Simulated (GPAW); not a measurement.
# Quasiparticle gap of PdS2 in GPAW, part 2 of 2

Wanted: ground state, empty states, screening and self-energy for PdS2.

GPAW 26.7.0; LDA and many-body steps on it, plane waves. Known limits of the many-body steps: not at the basis limit; no spin polarisation; d states lean on the start; no spin-orbit coupling.

So far. Step 3 (Bands along the symmetry lines): The gap is 0.813 eV, as in the run before at this level. Step 4 (Empty states on the mesh, 4×4×1 mesh, 396 bands): On this mesh the gap is 0.813 eV.

## Step 5: Screening and self-energy, 4×4×1 mesh, 179 bands, screening to 36 eV

G0W0 replaces the xc potential by the self-energy, built once from these orbitals. Only a window of levels is corrected, while the sums run over the empty bands that the input names.

This step: G0W0 on LDA, plane waves, PAW.

Input file run.py:

```python
import json
import numpy as np
from gpaw.mpi import world
from gpaw.response.g0w0 import G0W0

gw = G0W0('full.gpw',
    filename='gw',
    kpts=[0, 4, 9],
    bands=(26, 30),
    ecut=36,
    nbands=179,
    truncation='2D',
    integrate_gamma='sphere',
    q0_correction=True,
    frequencies={'type': 'nonlinear', 'domega0': 0.15, 'omega2': 15.0},
    eta=0.1,
    nblocksmax=True)
gw.calculate()
res = {mode: {k: v for k, v in r.items() if k != 'sigma_eskwn'}
       for mode, r in gw.all_results.items()}

if world.rank == 0:
    with open('result.json', 'w') as f:
        json.dump(res, f, default=lambda x: x.tolist())
```

Launch:

```bash
mpirun -n 4 gpaw python run.py
```

Numbers of over 12 decimals in the logs are rounded to 6 here.

The log of the run:

```text
Using integrator: PointIntegrator
NonLinearFrequencyDescriptor(from 0.000 to 84.506 eV, 170 points)
Nonperiodic BCs:  [False False  True]
Using integrator: PointIntegrator
NonLinearFrequencyDescriptor(from 0.000 to 84.506 eV, 170 points)
Nonperiodic BCs:  [False False  True]
Applying analytical 2D correction to W:
    Evaluating Gamma point contribution to W on a 19x19x1 grid
  ___  _ _ _
 |   || | | |
 | | || | | |
 |__ ||_____|
 |___|

BZ k-points: Symmetries present (total): 2

  [... matrices ...]
16 k-points: 4 x 4 x 1 Monkhorst-Pack grid + [1/8,1/8,0.000000]
10 k-points in the irreducible part of the Brillouin zone
       k-points in crystal coordinates                weights
   0:     0.00000000    0.00000000    0.00000000          1/16
   1:     0.00000000    0.25000000    0.00000000          2/16
   2:     0.00000000    0.50000000    0.00000000          1/16
   3:     0.25000000   -0.25000000    0.00000000          2/16
   4:     0.25000000    0.00000000    0.00000000          2/16
   5:     0.25000000    0.25000000    0.00000000          2/16
   6:     0.25000000    0.50000000    0.00000000          2/16
   7:     0.50000000    0.00000000    0.00000000          1/16
   8:     0.50000000    0.25000000    0.00000000          2/16
   9:     0.50000000    0.50000000    0.00000000          1/16

Distributing spins, k-points and bands (1 x 3 x 4) over 1 process
Number of blocks: 4

Quasi particle states:
k-points (IBZ indices): [0, 4, 9]
Band range: (26, 30)
  [... matrices ...]
Computational parameters:
Plane wave cut-off: 36 eV
Number of bands: 179
Coulomb cutoff: 2D
Broadening: 0.1 eV

fxc modes: GW
Kernel: RPA
Using full-frequency real axis integration
Summing all q:

Calculating screened Coulomb potential
2D Coulomb truncation
NonLinearFrequencyDescriptor(from 0.000 to 84.506 eV, 170 points)
Removing empty qpoint cache files...

Calculating chi0 body with:
    Ground state adapter containing:
    Number of spins: 1
    Number of kpoints: 16
    Number of irreducible kpoints: 10
    Number of completely occupied states: 28
    Number of partially occupied states: 28
    Occupied states memory: 19.3798828125 M / cpu

    Linear response parametrization:
    q_c: [0.0, 0.0, 0.0]
    Number of frequency points: 170
    Planewave cutoff: 36.0
    Number of bands: 179
    Number of planewaves: 183
    Broadening (eta): 0.1
    comm.size: 4
    kncomm.size: 1
    blockcomm.size: 4

    Memory estimate of potentially large arrays:
        chi0_wGG: 21.717567 M / cpu
Integrating chi0 body.

Symmetries of q_c:
    Direct symmetries (Uq -> q): 2
    Indirect symmetries (TUq -> q): 0
In total 2 allowed symmetries.

  [... matrices ...]
10 groups of equivalent kpoints. 37.5% reduction.

Integral kind: spectral function
Integrating chi0 head and wings.

Symmetries of q_c:
    Direct symmetries (Uq -> q): 2
    Indirect symmetries (TUq -> q): 0
In total 2 allowed symmetries.

  [... matrices ...]
10 groups of equivalent kpoints. 37.5% reduction.

Integral kind: spectral function wings

Calculating chi0 body with:
    Ground state adapter containing:
    Number of spins: 1
    Number of kpoints: 16
    Number of irreducible kpoints: 10
    Number of completely occupied states: 28
    Number of partially occupied states: 28
    Occupied states memory: 19.3798828125 M / cpu

[... the further q-points ...]

Results:
f:      Occupation numbers
eps:     KS-eigenvalues [eV]
vxc:     KS vxc [eV]
exx:     Exact exchange [eV]
sigma:   Self-energies [eV]
dsigma:  Self-energy derivatives
Z:       Renormalization factors
qp:      QP-energies [eV]

k-point 0 (0): (0.000, 0.000, 0.000)                GW
band       f     eps     vxc     exx   sigma  dsigma       Z      qp
                                                                   GW
  26   1.000  -2.992 -23.622 -27.150   3.667  -0.459   0.686  -2.896
  27   1.000  -2.054 -20.395 -23.572   3.134  -0.434   0.697  -2.083
  28   0.000  -0.131 -22.781 -19.062  -1.635  -0.458   0.686   1.298
  29   0.000   0.475 -14.936  -9.644  -3.237  -0.426   0.701   1.916

k-point 1 (4): (0.250, 0.000, 0.000)                GW
band       f     eps     vxc     exx   sigma  dsigma       Z      qp
                                                                   GW
  26   1.000  -3.014 -21.930 -25.392   3.516  -0.459   0.686  -2.977
  27   1.000  -2.123 -19.353 -22.238   2.860  -0.430   0.699  -2.140
  28   0.000  -0.427 -21.449 -17.766  -1.641  -0.428   0.700   1.003
  29   0.000   0.293 -17.636 -12.987  -2.603  -0.441   0.694   1.713

k-point 2 (9): (0.500, 0.500, 0.000)                GW
band       f     eps     vxc     exx   sigma  dsigma       Z      qp
                                                                   GW
  26   1.000  -3.045 -15.359 -17.688   2.261  -0.465   0.683  -3.091
  27   1.000  -3.045 -15.359 -17.688   2.261  -0.465   0.683  -3.091
  28   0.000  -1.241 -23.822 -20.498  -1.134  -0.382   0.724   0.344
  29   0.000  -1.241 -23.822 -20.498  -1.134  -0.382   0.724   0.344
```

Elapsed: 5.2 min, on 4 MPI ranks of Arm Neoverse N1, shared host; peak memory 2.4 GiB.

This step gave:

```
G0W0 gap on the points computed              : 2.427 eV
least direct G0W0 gap on the computed points : 3.143 eV
Z at the valence top                         : 0.6974
Z at the conduction bottom                   : 0.7236
starting gap on the mesh                     : 0.8128 eV
k of the valence top                         : 0, 0, 0
k of the conduction bottom                   : 0.5, 0.5, 0
```

The gap on the mesh goes from 0.81 eV to 2.43 eV, a correction of +1.61 eV.

Limits: finite bands, cutoff and mesh; no spin polarisation; d states lean on the start; no spin-orbit coupling. v1 is the top filled band, c1 the lowest empty one. The levels before and after the correction (eV, zero at the valence-band top of each column):

|  | conduction bottom | valence top |
| --- | --- | --- |
| Kohn-Sham | 0.81 | 0.00 |
| G0W0 | 2.43 | 0.00 |

|  | level | energy (eV) |
| --- | --- | --- |
| Kohn-Sham | Γ v2 | -0.939 |
| Kohn-Sham | Γ v1 | 0.000 |
| Kohn-Sham | Γ c1 | 1.922 |
| Kohn-Sham | Γ c2 | 2.529 |
| Kohn-Sham | (0.5 0.5 0) v2-v1 | -0.991 |
| Kohn-Sham | (0.5 0.5 0) c1-c2 | 0.813 |
| G0W0 | Γ v2 | -0.813 |
| G0W0 | Γ v1 | 0.000 |
| G0W0 | Γ c1 | 3.382 |
| G0W0 | Γ c2 | 3.999 |
| G0W0 | (0.5 0.5 0) v2-v1 | -1.008 |
| G0W0 | (0.5 0.5 0) c1-c2 | 2.427 |

## Step 6: Where the time went

Times are wall times on 4 MPI ranks of Arm Neoverse N1, shared host, good to a factor of about two.

| step | time | share | memory (GiB) |
| --- | --- | --- | --- |
| ground state | 100 s | 7 % | 1.1 |
| bands along the symmetry lines | 2.5 min | 10 % | 1.2 |
| empty states on the mesh | 14 min | 60 % | 2.0 |
| screening and self-energy | 5.2 min | 22 % | 2.4 |

## Step 7: Outcome

```yaml
lda_gap: 0.81 eV, indirect
g0w0_gap_on_the_mesh: 2.43 eV
gw_settings: 4×4×1 mesh, 179 bands, screening to 36 eV, full frequency, Hilbert transform
known_limits: not at the basis limit; no spin polarisation; d states lean on the start; no spin-orbit coupling
```

What this shows: G0W0 moves the gap on the mesh from 0.81 eV to 2.43 eV (+1.61 eV), with Z of 0.70 and 0.72 at the edges. Only 3 of the mesh's irreducible points were corrected, so a valley elsewhere could overtake. The dearest step here is «empty states on the mesh». Bands and cutoff are finite, so the gap is not at the basis limit. The miss can reach some tenths of an eV and take either sign; the mesh is an error of its own. These stock PAW sets were not made for GW. In the G0W0 run levels were corrected at 3 k points alone, so a gap called «on the mesh» is the least over those, and an edge elsewhere would be missed. Mesh or cutoff lie under what a gap needs, so these runs test behaviour and cost; their gaps are not to be quoted. The runs have no spin polarisation. For a closed low-spin shell that is the natural state; where a d or f shell is open it is a constraint, and the gap is then not the crystal's own. With d states at the gap, one-shot GW leans hard on its start. The many-body steps are scalar-relativistic: spin-orbit coupling is not in them.

[Paths, hosts, dates, memory and timing lines, banners, echoed tables and standing remarks are left out of the program output.]

[Logs are printed without paths, hosts, clocks, repeated set-up lines and the standing remarks that a program may print on its own settings, such as how far it seeks lower states.]

[Runs of the session that timed out or met a known fault of the program may be left out.]

[Hosts, paths, dates, database ids (printed as entryN), source tags and the programs' standing remarks are cut or masked in the printed files.]
